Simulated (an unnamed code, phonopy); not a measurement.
**CdO (Monteponite, Fm-3m): thermal expansion from first principles**

Aim: the lattice, expansion, heat capacity and bulk modulus of CdO (Monteponite) as it warms.

Measurements to reproduce:
- heat capacity C_P per formula unit 43.7 J/mol/K near room temperature (given in “High-Throughput Prediction of Finite-Temperature Properties using the Quasi-Harmonic Approximation”, 2016, arXiv:1603.06924)

Calculated with the unnamed code; DFT PBEsol, scalar-relativistic, plane waves, PAW, in the first sound run; inputs show where later runs differ.

Most raw output is cut from this account.

## (1) Set-up

It takes space group Fm-3m (No. 225, cubic). The conventional cell has a = 4.699 Å, b = 4.699 Å, c = 4.699 Å, α = 90.00°, β = 90.00°, γ = 90.00°. Nearest to Cd lie 6 O at 2.35 Å. Nearest to O lie 6 Cd at 2.35 Å. Farther neighbours and most contacts between anions are not listed.

Coordinates:

```cif
data_structure
_symmetry_space_group_name_H-M 'Fm-3m'
_symmetry_Int_Tables_number 225
_cell_length_a 4.6990
_cell_length_b 4.6990
_cell_length_c 4.6990
_cell_angle_alpha 90.000
_cell_angle_beta 90.000
_cell_angle_gamma 90.000
_cell_volume 103.76
loop_
_atom_site_label
_atom_site_type_symbol
_atom_site_symmetry_multiplicity
_atom_site_Wyckoff_symbol
_atom_site_fract_x
_atom_site_fract_y
_atom_site_fract_z
_atom_site_occupancy
Cd1 Cd 4 a 0.00000 0.00000 0.00000 1
O1 O 4 b 0.50000 0.00000 0.00000 1
```

## (2) A first coarse run

A cheap single point shows whether the cell is a metal or an insulator and how far it is from rest; that sets the k-mesh and the occupations of what follows.

Input file input.yaml:

```yaml
crystal:
  lattice:
    - [0.0, 2.3495, 2.3495]
    - [2.3495, 0.0, 2.3495]
    - [2.3495, 2.3495, 0.0]
  atoms:
    - { symbol: Cd, position: [0.0, 0.0, 0.0] }
    - { symbol: O, position: [0.5, 0.5, 0.5] }
kpoints:
  mp_grid: { grid: [6, 6, 6] }
hamiltonian:
  xc: pbesol
scf:
  occupations: { method: gaussian, width: 0.1 }
  lower_state_search: "off"
output:
  forces: true
  stress: true
  eigenvalues: true
```

Run with:

```console
> dft run input.yaml --threads 8 --pin off --max-ram 16384MiB --backend cpu --events-out ev --progress --plain --runs-dir out
```

It took 0.33 s on 8 threads of Arm Neoverse V1, shared host; peak memory 0.28 GiB; 1 s of CPU time.

This step gave:

```
pressure          : -0.7540 GPa
volume per atom   : 12.97 Å³/atom
gap on the k-mesh : 0 eV
```

The start is under -0.75 GPa at this level and looks like a metal on this mesh.

## (3) Relaxation

Phonons are second derivatives about a minimum, so cell and atoms are relaxed first, inside the symmetry of the start.

input.yaml, the sections that differ from step 2:

```yaml
kpoints:
  mp_grid: { grid: [16, 16, 16] }
output:
  forces: true
  stress: true
  eigenvalues: true
  write_density: true
  write_potential: true
  elf: true
  volumetric_format: npy
relax:
  adjacent_minimum: "off"
  f_tol: 0.005
  max_steps: 80
  cell: { stress_tol: 0.05 }
# crystal, hamiltonian, scf: as in step 2
```

The job ended after 2.5 s (8 threads; peak memory 0.39 GiB; 16 s of CPU time).

Relaxation path:

```csv
step,energy less that of the first step (eV),largest force component (eV/Å),pressure (GPa),volume (Å³)
1,0.0000,0.0000,-0.79,25.94
2,-0.0009,0.0000,0.18,25.77
3,-0.0008,0.0000,0.00,25.80
4*,-0.0004,0.0000,-0.03,25.80
```

Relaxation steps marked * repeat the geometry before them on a plane-wave basis chosen anew for their cell, so energy and pressure can jump there.

Forces are held to the 48 operations that the run works with; a distortion that breaks them can't arise in this run.

```csv
"conventional cell, symmetrised",before,after,change
a (Å),4.699,4.691,-0.2 %
b (Å),4.699,4.691,-0.2 %
c (Å),4.699,4.691,-0.2 %
volume (Å³/atom),12.97,12.90,-0.5 %
```

The relaxed structure:

```
Cd O
1.0
     0.00000    2.34534    2.34534
     2.34534    0.00000    2.34534
     2.34534    2.34534    0.00000
Cd O
1 1
Direct
  0.00000 0.00000 0.00000
  0.50000 0.50000 0.50000
```

Numbers from this step:

```yaml
pressure: -0.02702 GPa
volume_per_atom: 12.90 Å³/atom
```

Valence density in the ac plane of the conventional cell at fractional y = 0.000, with atoms of Cd and O within 0.2 Å of it. It is the smooth field of the valence electrons, not physical close to the nuclei.

Values in e/Å³, 14 rows by 14 columns, each cell a mean:
```
19 10  2  0  0  2  5  6  3  1  0  1  5 15
 6  3  1  0  0  1  2  2  1  0  0  0  2  5
 1  1  0  0  0  0  0  1  0  0  0  0  0  1
 0  0  0  0  0  0  0  0  0  0  0  0  0  0
 1  1  0  0  0  1  2  3  1  0  0  0  0  1
 4  2  1  0  1  3 10 12  6  1  0  0  1  3
 7  4  1  0  1  6 19 24 12  3  0  1  2  6
 6  3  1  0  1  5 15 19 10  2  0  0  2  5
 2  1  0  0  0  2  5  6  3  1  0  0  1  2
 1  0  0  0  0  0  1  1  1  0  0  0  0  0
 0  0  0  0  0  0  0  0  0  0  0  0  0  0
 3  1  0  0  0  0  1  1  1  0  0  0  1  2
12  6  1  0  0  1  3  4  2  1  0  1  3 10
24 12  3  0  1  2  6  7  4  1  0  1  6 19
```
Columns run along a (4.7 Å), rows up along c (4.7 Å), edges of the conventional cell, whose origin can differ from the input's. Atoms in or near the plane, at fractional coordinates: Cd at (0.00, 0.00), Cd at (0.50, 0.50), O at (0.50, 0.00), O at (0.00, 0.50).

ELF in the ac plane of the conventional cell at fractional y = 0.000, with atoms of Cd and O within 0.2 Å of it. It is the smooth field of the valence electrons, not physical close to the nuclei.

Ten even steps from '0' (0.08) to '9' (0.85), each cell a mean:
```
86304976971158
54203799851135
21001344310011
11000001000011
76300233310157
89611467530389
48712589731496
69711588630497
98511355420379
43100112100134
10000111100000
33101577630023
75303898961146
97314964871258
```
Columns run along a (4.7 Å), rows up along c (4.7 Å), edges of the conventional cell, whose origin can differ from the input's. Atoms in or near the plane, at fractional coordinates: Cd at (0.00, 0.00), Cd at (0.50, 0.50), O at (0.50, 0.00), O at (0.00, 0.50).

Electrostatic potential energy in the ac plane of the conventional cell at fractional y = 0.000, with atoms of Cd and O within 0.2 Å of it. With pseudopotentials it is smooth inside the atoms' cores, unlike the true potential.

Ten even steps from '_' (-30 eV) to '@' (16 eV), each cell a mean:
```
::--++%%@@++____::%%@@**==--
====**@@@@@@++==##@@@@%%++==
**##%%@@@@@@@@@@@@@@@@@@%%**
@@@@@@@@@@@@%%%%%%@@@@@@@@@@
%%@@@@@@%%**++++++##@@@@@@%%
..==@@@@##==----==++%%@@##::
__..%%@@**==::..--++%%@@==__
__::%%@@**==--::--++%%@@++__
==##@@@@%%++======**@@@@@@++
@@@@@@@@@@%%****##%%@@@@@@@@
%%%%@@@@@@@@@@@@@@@@@@@@@@%%
++++##@@@@@@%%%%@@@@@@%%**++
--==++%%@@##::..==@@@@##==--
..--++%%@@==____..%%@@**==::
```
Columns run along a (4.7 Å; values clipped at the 3rd and 97th percentile), rows up along c (4.7 Å), edges of the conventional cell, whose origin can differ from the input's. Atoms in or near the plane, at fractional coordinates: Cd at (0.00, 0.00), Cd at (0.50, 0.50), O at (0.50, 0.00), O at (0.00, 0.50).

## (4) Relaxing to small residual forces and stress

The thresholds are tightened for a last relaxation ahead of the phonons, and where mesh or smearing change with them the cell follows.

Input file input.yaml:

```yaml
crystal:
  lattice:
    - [0.0, 2.3453409449, 2.3453409449]
    - [2.3453409449, 0.0, 2.3453409449]
    - [2.3453409449, 2.3453409449, 0.0]
  atoms:
    - { symbol: Cd, position: [0.0, 0.0, 0.0] }
    - { symbol: O, position: [0.5, 0.5, 0.5] }
kpoints:
  mp_grid: { grid: [16, 16, 16] }
hamiltonian:
  xc: pbesol
scf:
  occupations: { method: methfessel_paxton, width: 0.2 }
  lower_state_search: "off"
output:
  forces: true
  stress: true
  eigenvalues: true
relax:
  adjacent_minimum: "off"
  f_tol: 0.001
  max_steps: 60
  cell: { stress_tol: 0.01 }
```

Elapsed: 2.2 s, on 8 threads; peak memory 0.39 GiB.

Little changed from the start: no atom moved by 0.005 Å and no cell edge by 0.1 %.

This step gave:

| Item | Value |
| --- | --- |
| pressure | -0.001811 GPa |

The residual pressure is -0.0018 GPa, small enough for phonons.

## (5) The quasi-harmonic study, functional PBEsol

The study relaxes the crystal at several strains, solves the phonons on some of them and minimises the free energy at each temperature (static energy, vibrations, the electrons in a metal, and PV under a set pressure); the q-mesh sets how far the force constants reach.

input.yaml, the sections that differ from step 4:

```yaml
crystal:
  lattice:
    - [0.0, 2.3450557357, 2.3450557357]
    - [2.3450557357, 0.0, 2.3450557357]
    - [2.3450557357, 2.3450557357, 0.0]
  atoms:
    - { symbol: Cd, position: [0.0, 0.0, 0.0] }
    - { symbol: O, position: [0.5, 0.5, 0.5] }
output:
  eigenvalues: true
phonons:
  method: dfpt
  qmesh: [4, 4, 4]
  temperatures: { t_max: 1200.0, t_step: 50 }
  thermal_expansion: {}
# kpoints, hamiltonian, scf: as in step 4
# relax: removed
```

The job ended after 31 min (8 threads; peak memory 4.7 GiB; 3.8 h of CPU time).

This step gave:

```yaml
pressure: -0.006314 GPa
volume_expansion_coefficient_at_298_k: 44.64 1e-6/K
c_p_at_298_k: 23.15 J/mol-atom/K
entropy_at_298_k: 29.60 J/mol-atom/K
isothermal_bulk_modulus_at_298_k: 131 GPa
grueneisen_parameter_at_298_k: 2.047
volume_at_298_k: 13.10 Å³/atom
principal_linear_expansion_coefficients_at_298_k: 14.88, 14.88, 14.88 1e-6/K
```

Strained cells of the study; zero-point energy where phonons were solved; the pressures are stresses at a fixed cutoff and can carry an offset from the finite basis. Expansion cells, by row:

```csv
cell,|a| (Å),|b| (Å),|c| (Å),V (Å³/atom),E - E_lowest (meV/atom),"pressure, compression positive (GPa)",gap (eV),zero-point energy (meV/atom)
1,3.316,3.316,3.316,12.9,0,-0.04,-,-
2,3.343,3.343,3.343,13.21,3.277,-3.315,-,-
3,3.29,3.29,3.29,12.59,3.402,3.632,-,-
4,3.317,3.317,3.317,12.9,0.001,-0.073,-,40.5
5,3.333,3.333,3.333,13.09,1.336,-2.165,-,39.23
6,3.353,3.353,3.353,13.33,6.18,-4.461,-,37.72
7,3.371,3.371,3.371,13.55,13.62,-6.402,-,36.32
8,3.39,3.39,3.39,13.77,23.79,-8.186,-,34.91
9,3.408,3.408,3.408,14,36.55,-9.824,-,33.49
10,3.284,3.284,3.284,12.52,5.284,4.587,-,-
11,3.3,3.3,3.3,12.71,1.279,2.175,-,-
12,3.436,3.436,3.436,14.34,59.58,-11.97,-,-
```

Quasi-harmonic; a, b, c are the run's own cell vectors. Expansion, by row:

```csv
T (K),a (Å),b (Å),c (Å),alpha (deg),beta (deg),gamma (deg),cell volume (Å³/cell),alpha_a (1e-6/K),alpha_b (1e-6/K),alpha_c (1e-6/K),alpha_V (1e-6/K),C_P (J/mol-atom/K),C_V (J/mol-atom/K),S (J/mol-atom/K),B_T (GPa),B_S (GPa),Grueneisen,extrapolation,fit error (1e-6/K)
0,3.325,3.325,3.325,60,60,60,25.98,0,0,0,0,0,0,0,141,141,-,0,0
50,3.325,3.325,3.325,60,60,60,25.99,2.75,2.75,2.75,8.26,5.813,5.81,2.638,140.8,140.9,1.566,0,0
100,3.326,3.326,3.326,60,60,60,26.01,7.34,7.34,7.34,22.02,13.14,13.08,9.091,139.5,140.1,1.839,0,0.01
150,3.327,3.327,3.327,60,60,60,26.04,10.56,10.56,10.56,31.69,17.71,17.55,15.36,137.7,138.9,1.95,0,0.02
200,3.329,3.329,3.329,60,60,60,26.09,12.58,12.58,12.58,37.73,20.42,20.12,20.86,135.5,137.6,1.997,0,0.03
250,3.331,3.331,3.331,60,60,60,26.14,13.92,13.92,13.92,41.76,22.09,21.63,25.61,133.3,136.1,2.025,0,0.03
298.1,3.334,3.334,3.334,60,60,60,26.19,14.88,14.88,14.88,44.64,23.15,22.54,29.6,131,134.6,2.047,0,0.03
300,3.334,3.334,3.334,60,60,60,26.2,14.91,14.91,14.91,44.74,23.18,22.56,29.74,130.9,134.5,2.047,0,0.03
350,3.336,3.336,3.336,60,60,60,26.26,15.72,15.72,15.72,47.17,23.96,23.17,33.38,128.4,132.8,2.067,0,0.03
400,3.339,3.339,3.339,60,60,60,26.32,16.44,16.44,16.44,49.32,24.56,23.59,36.62,125.9,131.1,2.087,0,0.02
450,3.342,3.342,3.342,60,60,60,26.39,17.12,17.12,17.12,51.36,25.05,23.88,39.54,123.3,129.3,2.106,0,0.02
500,3.345,3.345,3.345,60,60,60,26.46,17.79,17.79,17.79,53.37,25.47,24.1,42.2,120.5,127.3,2.126,0,0.03
550,3.348,3.348,3.348,60,60,60,26.53,18.48,18.48,18.48,55.45,25.86,24.27,44.64,117.6,125.3,2.147,0,0.05
600,3.351,3.351,3.351,60,60,60,26.6,19.22,19.22,19.22,57.65,26.23,24.39,46.91,114.6,123.2,2.169,0,0.07
650,3.354,3.354,3.354,60,60,60,26.68,20.01,20.01,20.01,60.02,26.59,24.5,49.02,111.4,120.9,2.192,0,0.09
700,3.358,3.358,3.358,60,60,60,26.76,20.88,20.88,20.88,62.65,26.97,24.58,51.01,108,118.5,2.218,0,0.1
750,3.361,3.361,3.361,60,60,60,26.85,21.87,21.87,21.87,65.6,27.38,24.65,52.88,104.4,115.9,2.245,0,0.09
800,3.365,3.365,3.365,60,60,60,26.94,22.99,22.99,22.99,68.97,27.81,24.71,54.66,100.5,113.1,2.275,0,0.08
850,3.369,3.369,3.369,60,60,60,27.04,24.3,24.3,24.3,72.91,28.3,24.76,56.36,96.29,110,2.308,0,0.04
900,3.373,3.373,3.373,60,60,60,27.14,25.86,25.86,25.86,77.59,28.87,24.81,58,91.73,106.8,2.344,0,0.13
950,3.378,3.378,3.378,60,60,60,27.25,27.77,27.77,27.77,83.3,29.54,24.85,59.57,86.74,103.1,2.386,0,0.31
1000,3.382,3.382,3.382,60,60,60,27.36,30.16,30.16,30.16,90.49,30.36,24.89,61.11,81.2,99.07,2.433,0,0.55
1050,3.388,3.388,3.388,60,60,60,27.5,33.3,33.3,33.3,99.9,31.42,24.92,62.62,74.96,94.52,2.488,0,0.75
1100,3.394,3.394,3.394,60,60,60,27.64,37.64,37.64,37.64,112.9,32.87,24.95,64.11,67.8,89.31,2.554,0,0.39
1150,3.401,3.401,3.401,60,60,60,27.81,44.19,44.19,44.19,132.6,35.02,24.98,65.61,59.34,83.19,2.637,0,3.55
1200,3.409,3.409,3.409,60,60,60,28.02,55.61,55.61,55.61,166.8,38.77,25.01,67.17,48.82,75.66,2.747,0.01,28.25
```

The expansion coefficient by temperature; values in 1e-6/K:

```csv
temperature (K),volume,principal 1
0,0,0
50,8.26,2.75
100,22.0,7.34
150,31.7,10.6
200,37.7,12.6
250,41.8,13.9
298,44.6,14.9
300,44.7,14.9
350,47.2,15.7
400,49.3,16.4
450,51.4,17.1
500,53.4,17.8
550,55.5,18.5
600,57.6,19.2
650,60.0,20.0
700,62.6,20.9
750,65.6,21.9
800,69.0,23.0
850,72.9,24.3
900,77.6,25.9
950,83.3,27.8
1000,90.5,30.2
1050,99.9,33.3
1100,113,37.6
1150,133,44.2
1200,167,55.6
```

At 298 K the volume expansion is 44.6 × 10⁻⁶/K and B_T is 131 GPa. The program raised the cutoff to 487.2 eV by itself: with no cutoff typed, the study takes about 1.16 times the default for its relaxations and scales it with the volume for the phonons.

## (6) Quasi-harmonic fit by phonopy

This step: DFT PBEsol, scalar-relativistic, plane waves, PAW (phonopy 4.10.0).

Numbers from this step:

```
volume expansion coefficient at 300 K : 44.37 1e-6/K
isothermal bulk modulus at 300 K      : 131.5 GPa
C_P at 300 K                          : 23.23 J/mol-atom/K
Grüneisen parameter at 300 K          : 2.042
```

Energy (each curve on its own zero) against volume; values in meV/atom:

```csv
volume (Å³/atom),static,F at 0 K,F at 300 K,F at 1200 K
12.899,0,3.52,7.64,27.9
13.094,1.33,3.57,6.36,19.8
13.329,6.18,6.88,7.95,12.8
13.549,13.6,12.9,12.2,8.69
13.773,23.8,21.6,19.1,6.45
14.000,36.5,33.0,28.2,5.76
```

Phonopy-qha, vinet fit of F(V) at each temperature. Qha vinet, by row:

```csv
T (K),fitted volume (Å³/atom),alpha_V (1e-6/K),B_T (GPa),C_P (J/mol-atom/K),Grueneisen
100,13,21.3,139.9,12.94,1.785
150,13.02,31,138.2,17.68,1.916
200,13.04,37.24,136.1,20.46,1.981
250,13.07,41.36,133.9,22.14,2.017
300,13.1,44.37,131.5,23.23,2.042
350,13.13,46.83,128.9,24.01,2.063
400,13.16,49.03,126.2,24.59,2.083
450,13.19,51.13,123.4,25.07,2.103
500,13.23,53.25,120.5,25.49,2.124
550,13.26,55.45,117.3,25.88,2.147
600,13.3,57.81,114,26.25,2.171
650,13.34,60.37,110.6,26.62,2.197
700,13.38,63.21,107,27.01,2.225
750,13.42,66.39,103.2,27.42,2.255
800,13.47,69.99,99.24,27.88,2.289
850,13.52,74.1,95.07,28.38,2.326
900,13.57,78.87,90.68,28.96,2.367
950,13.63,84.44,86.07,29.63,2.413
1000,13.69,91.05,81.23,30.43,2.463
1050,13.75,99.01,76.13,31.39,2.52
1100,13.82,108.7,70.76,32.58,2.584
```

Table of volume expansion coefficient by temperature; values in 1e-6/K:

```csv
temperature (K),"phonopy-qha, Vinet",unnamed code's own study
100,21.3,22.0
150,31,31.7
200,37.2,37.7
250,41.4,41.8
300,44.4,44.7
350,46.8,47.2
400,49.0,49.3
450,51.1,51.4
500,53.2,53.4
550,55.5,55.5
600,57.8,57.6
650,60.4,60.0
700,63.2,62.6
750,66.4,65.6
800,70.0,69.0
850,74.1,72.9
900,78.9,77.6
950,84.4,83.3
1000,91.0,90.5
1050,99.0,99.9
1100,109,113
```

The fit gives a volume expansion of 44.4 × 10⁻⁶/K at 300 K, against 44.6 at 298 K from the study itself, whose static fit uses more cells.

## (7) A new level, relaxed again

The functional, the potentials or the cutoff change, so the crystal is relaxed again at the new setting.

This step: DFT PBE+D3(BJ), scalar-relativistic, plane waves, PAW (unnamed code).

input.yaml, the sections that differ from step 5:

```yaml
hamiltonian:
  xc: pbe
  dispersion: d3bj
output:
  forces: true
  stress: true
  eigenvalues: true
relax:
  adjacent_minimum: "off"
  f_tol: 0.001
  max_steps: 60
  cell: { stress_tol: 0.01 }
# crystal, kpoints, scf: as in step 5
# phonons: removed
```

Run time: 4 s. Hardware: 8 threads; peak memory 0.39 GiB; 25 s of CPU time.

Step by step:

```csv
step,energy less that of the first step (eV),largest force component (eV/Å),pressure (GPa),volume (Å³)
1,0.0000,0.0000,3.29,25.79
2,-0.0034,0.0000,-0.61,26.49
3,-0.0039,0.0000,-0.02,26.38
4,-0.0040,0.0000,0.00,26.37
5*,-0.0060,0.0000,0.11,26.37
6,-0.0059,0.0000,0.00,26.39
7*,-0.0060,0.0000,0.00,26.39
```

Relaxation steps marked * repeat the geometry before them on a plane-wave basis chosen anew for their cell, so energy and pressure can jump there.

Forces are held to the 48 operations that the run works with; a distortion that breaks them can't arise in this run.

```csv
"conventional cell, symmetrised",before,after,change
a (Å),4.690,4.726,+0.8 %
b (Å),4.690,4.726,+0.8 %
c (Å),4.690,4.726,+0.8 %
volume (Å³/atom),12.90,13.20,+2.3 %
```

The relaxed structure:

```xyz
2
Lattice="0.0000 2.3632 2.3632 2.3632 0.0000 2.3632 2.3632 2.3632 0.0000" Properties=species:S:1:pos:R:3 pbc="T T T"
Cd    0.0000    0.0000    0.0000
O     2.3632    2.3632    2.3632
```

This step gave:

```
pressure        : -0.001053 GPa
volume per atom : 13.20 Å³/atom
```

The residual pressure is -0.0011 GPa, small enough for phonons.

[end of part 1 of 2]

[Logs are printed without paths, hosts, clocks, repeated set-up lines and the standing remarks that a program may print on its own settings, such as how far it seeks lower states.]

[Hosts, paths, dates, database ids (printed as entryN), source tags and the programs' standing remarks are cut or masked in the printed files.]

[A step with changed settings may run another functional than the one named; its input shows which.]

[Pressures of single members of a volume series are the stress at the run's cutoff; with an incomplete basis they can lie off −dE/dV of the same runs, and they are not shown converged.]
